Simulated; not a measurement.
Computed results, one entry a study.

## The energy per atom of Ga3Co (P4_2/mnm)

It takes space group P4_2/mnm (No. 136, tetragonal). Conventional cell: a = 6.179 Å, b = 6.179 Å, c = 6.404 Å, α = 90.00°, β = 90.00°, γ = 90.00°. Ga has 2 Co at 2.33 Å nearest. Ga has 3 Co at 2.35 to 2.46 Å nearest. Nearest to Co lie 8 Ga at 2.33 to 2.46 Å. Farther neighbours are not listed.

```
method                                                  : plane-wave PAW DFT, r2SCAN; relaxation of a reference phase for chemical potentials; PAW set soft_1
program                                                 : unnamed code
settings                                                : cutoff 500 eV, 6×6×6 k-mesh, smearing width 0.05 eV, PAW set soft 1
cost                                                    : 1 run, 1.8 min in all on 4 threads of Intel Xeon Platinum 8488C (Sapphire Rapids), shared host (the runs of this entry)
notes                                                   : This run has no spin polarisation, although Co can carry a moment.
formation energy from Ga (alpha-Ga (Cmce)) and Co (hcp) : -0.196 eV/atom
volume per atom, start and end                          : 15.27 and 15.28 Å³
cell vectors at the end, lengths                        : 6.179, 6.179, 6.404 Å
```

The cell grew by 0.1 % in volume. First to last step the energy falls by 0.001 eV, across changes of basis; the largest move, 0.006 Å, is that of Ga9 and 7 other atoms alike.

[Logs are printed without paths, hosts, clocks, repeated set-up lines and the standing remarks that a program may print on its own settings, such as how far it seeks lower states.]

[Hosts, paths, dates, database ids (printed as entryN), source tags and the programs' standing remarks are cut or masked in the printed files.]
